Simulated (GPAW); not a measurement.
## How little is enough? Convergence of the optics of MoS2

Aim: the k-mesh of the sum at mesh points that the static response and the spectrum of MoS2 need.

Calculated with GPAW 26.7.0; DFT, PBE, plane-wave PAW (GPAW data sets), scalar-relativistic, RPA, optical limit.

Most raw output is cut from this account.

The database entry behind the starting cell differs from later determinations by our own check (about 0.3 % long), so it need not match the best structure at ambient conditions.

## 1. Set-up

The structure is hexagonal, space group P6_3/mmc (No. 194). The conventional cell has a = 3.169 Å, b = 3.169 Å, c = 12.324 Å, α = 90.00°, β = 90.00°, γ = 120.00°. Nearest to Mo lie 6 S at 2.41 Å. Nearest to S lie 3 Mo at 2.41 Å. Farther neighbours and most contacts between anions are not listed.

As a file:

```
Mo S
1.0
     3.16900    0.00000    0.00000
    -1.58450    2.74443    0.00000
     0.00000    0.00000   12.32400
Mo S
2 4
Direct
  0.66667 0.33333 0.75000
  0.33333 0.66667 0.25000
  0.66667 0.33333 0.37700
  0.33333 0.66667 0.87700
  0.66667 0.33333 0.12300
  0.33333 0.66667 0.62300
```

## 2. Ground state

First the ground state: is it a metal or has it a gap?

gs.py

```python
from ase import Atoms
from ase.dft.bandgap import bandgap
from gpaw import GPAW, PW, FermiDirac

atoms = Atoms(['Mo', 'Mo', 'S', 'S', 'S', 'S'],
              cell=[[3.169000000004, 0.000000000000, 0.000000000000],
                    [-1.584500000002, 2.744434504596, 0.000000000000],
                    [0.000000000000, 0.000000000000, 12.324000000000]],
              scaled_positions=[[0.666666666667, 0.333333333333, 0.750000000000],
                                [0.333333333333, 0.666666666667, 0.250000000000],
                                [0.666666666667, 0.333333333333, 0.377000000000],
                                [0.333333333333, 0.666666666667, 0.877000000000],
                                [0.666666666667, 0.333333333333, 0.123000000000],
                                [0.333333333333, 0.666666666667, 0.623000000000]],
              pbc=[True, True, True])
atoms.calc = GPAW(mode=PW(550), xc='PBE', kpts={'size': (9, 9, 2), 'gamma': True},
                  occupations=FermiDirac(0.05), maxiter=150, txt='gs.txt')
print('energy (eV)', atoms.get_potential_energy())
print('Fermi level (eV)', atoms.calc.get_fermi_level())
print('valence electrons', atoms.calc.get_number_of_electrons())
print('gap (eV)', bandgap(atoms.calc, output=None)[0])
print('direct gap (eV)', bandgap(atoms.calc, direct=True, output=None)[0])
atoms.calc.write('gs.gpw')
```

Started as:

```bash
> OMP_NUM_THREADS=1 python gs.py
```

Run time: 51 s. Hardware: 1 thread of Arm Neoverse V2, shared host; peak memory 0.22 GiB.

There is a gap, 0.95 eV on this mesh (points off the mesh can give less), so no carriers' term is needed.

## 3. Bands for the response

At the fixed density, many empty bands are solved on the mesh of the response, since the spectrum sums over them.

nscf.py

```python
from ase.dft.bandgap import bandgap
from gpaw import GPAW, FermiDirac

calc = GPAW('gs.gpw').fixed_density(kpts={'size': (12, 12, 3), 'gamma': True}, nbands=89, convergence={'bands': 83},
                                    occupations=FermiDirac(0.001), txt='nscf.txt')
print('gap (eV)', bandgap(calc, output=None)[0])
print('direct gap (eV)', bandgap(calc, direct=True, output=None)[0])
print('top band over the Fermi level (eV)', min(calc.get_eigenvalues(kpt=k)[82] for k in range(len(calc.get_ibz_k_points()))) - calc.get_fermi_level())
calc.write('full.gpw', mode='all')
```

Started as:

```bash
> OMP_NUM_THREADS=1 python nscf.py
```

The job ended after 8 min (1 thread; peak memory 0.46 GiB).

## 4. Dielectric function, RPA

Transitions between filled and empty bands, summed over the zone, give the optical response, so mesh, band count and broadening shape it.

The induced potential is part of this response.

df.py

```python
from gpaw.response.df import DielectricFunction

df = DielectricFunction('full.gpw', frequencies={'type': 'nonlinear', 'domega0': 0.03, 'omega2': 8},
                        ecut=70,
                        eta=0.12,
                        nbands=83,
                        txt='df.txt')
for direction in ['x', 'z']:
    df.get_dielectric_function(xc='RPA', direction=direction, filename=f'df_{direction}.csv')
```

Started as:

```bash
> OMP_NUM_THREADS=1 python df.py
```

Elapsed: 77 s, on 1 thread; peak memory 0.82 GiB.

The Im ε has structure finer than the step of the table below, so its rows give means over 0.5 eV, whole bins alone (the curve runs from 0 to 14.0 eV). Peaks (eV: height): E ∥ x 3.02: 23.1; E ∥ z 2.47: 4.79, 7.61: 4.46, 9.62: 7.43.

Values under the direct gap are tails of Lorentzian lines. The Im ε by photon energy; means over each step:

```tsv
photon energy (eV)	E ∥ x	E ∥ z
0.5	0.154	0.0305
1.0	0.413	0.0737
1.5	1.72	0.167
2.0	5.70	0.650
2.5	14.6	3.99
3.0	21.9	3.78
3.5	15.2	2.98
4.0	14.0	2.96
4.5	12.1	2.50
5.0	9.70	2.32
5.5	8.76	2.46
6.0	6.53	2.70
6.5	5.59	2.61
7.0	4.63	3.15
7.5	3.77	3.99
8.0	2.72	3.53
8.5	1.97	3.01
9.0	2.51	4.10
9.5	3.07	6.84
10.0	3.91	7.09
10.5	4.03	6.50
11.0	3.95	5.65
11.5	3.41	5.58
12.0	2.83	4.51
12.5	2.40	3.58
13.0	2.40	2.87
13.5	1.87	1.89
```

## 5. K-mesh of the sum at mesh points

A plain sum over mesh points converges slowly, because sharp features of the joint density of states are sampled at few places.

Edit df.py of step 4 so:

```diff
@@ -7,3 +7,3 @@
                         txt='df.txt')
-for direction in ['x', 'z']:
+for direction in ['x']:
     df.get_dielectric_function(xc='RPA', direction=direction, filename=f'df_{direction}.csv')
```

Each run of this series follows a band step on its own mesh, and only the first axis is run.

```tsv
k-mesh of the sum at mesh points	electronic dielectric constant ε∞ along x	against the last (%)	curve against the last (%)	time	memory (GiB)
6×6×1	13.95	+2.36	20.9	79 s	0.8
6×6×2	13.94	+2.28	15.7	2.6 min	0.8
9×9×2	13.69	+0.45	8.3	4.6 min	0.81
12×12×3	13.63	+0.05	4.7	9.3 min	0.82
15×15×3	13.62	+0.00	0.0	14 min	0.82
```

The curve's departure is the area between Im ε of a run and of the last, over the area under the last, as far as both reach. Times are for 1 thread of Arm Neoverse V2, shared host, the bands' step included.

The Im ε has structure finer than the step of the table below, so its rows give means over 0.5 eV, whole bins alone (the curve runs from 0 to 14.0 eV). Peaks (eV: height): 6×6×1 1.77: 7.98, 3.30: 26.9, 4.20: 16.5, 5.27: 14.1; 9×9×2 3.14: 22.5, 4.24: 17.0, 10.45: 5.05; 15×15×3 2.98: 23.4.

The runs together. Table of Im ε by photon energy; means over each step:

```tsv
photon energy (eV)	6×6×1	9×9×2	15×15×3
0.5	0.187	0.159	0.153
1.0	0.578	0.441	0.407
1.5	4.13	2.27	1.55
2.0	5.62	4.49	5.82
2.5	12.4	15.9	14.8
3.0	19.8	21.5	21.7
3.5	20.0	15.4	15.3
4.0	12.0	13.1	13.7
4.5	9.70	13.3	12.4
5.0	10.9	9.48	9.82
5.5	10.3	8.10	8.42
6.0	6.89	7.02	6.77
6.5	4.92	5.51	5.48
7.0	4.83	4.59	4.62
7.5	3.01	3.84	3.84
8.0	2.61	2.61	2.65
8.5	2.08	2.04	2.03
9.0	3.11	2.49	2.48
9.5	3.05	3.09	3.19
10.0	3.68	3.69	3.73
10.5	4.01	4.60	4.22
11.0	4.37	3.36	3.76
11.5	2.58	3.54	3.50
12.0	2.92	3.02	2.83
12.5	2.44	2.54	2.53
13.0	2.49	2.06	2.17
13.5	2.30	1.95	1.92
```

From 9×9×2 on, the result stays within 1 % of the last run, at 33 % of its time. The whole curve is within 5 % from 12×12×3 on.

## 6. Summary of results

```
k-mesh of the sum at mesh points : 9×9×2 (13.69, 4.6 min)
```

**Reading.** Settings that hold the static response within 1 %: k-mesh of the sum at mesh points: 9×9×2. The cheapest run is off by 2.4 %. For the whole curve within 5 %: k-mesh of the sum at mesh points: 12×12×3. The other settings weren't varied here. Convergence concerns the numerics only. Excitons and phonon-assisted transitions are missing; PBE gaps are as a rule too small, which pulls the onset down and ε∞ up. The sum runs over mesh points, so small or evenly spaced maxima can still be ripples of the mesh. In this version of GPAW the matrix elements of the optical limit are incomplete, which can lower ε − 1 by up to a tenth where first-row anions or d states rule, and shift it by more in d metals.

[Machine, clock and banner lines and Python warnings are left out of the logs.]

[Logs are printed without paths, hosts, clocks, repeated set-up lines and the standing remarks that a program may print on its own settings, such as how far it seeks lower states.]

[Hosts, paths, dates, database ids (printed as entryN), source tags and the programs' standing remarks are cut or masked in the printed files.]
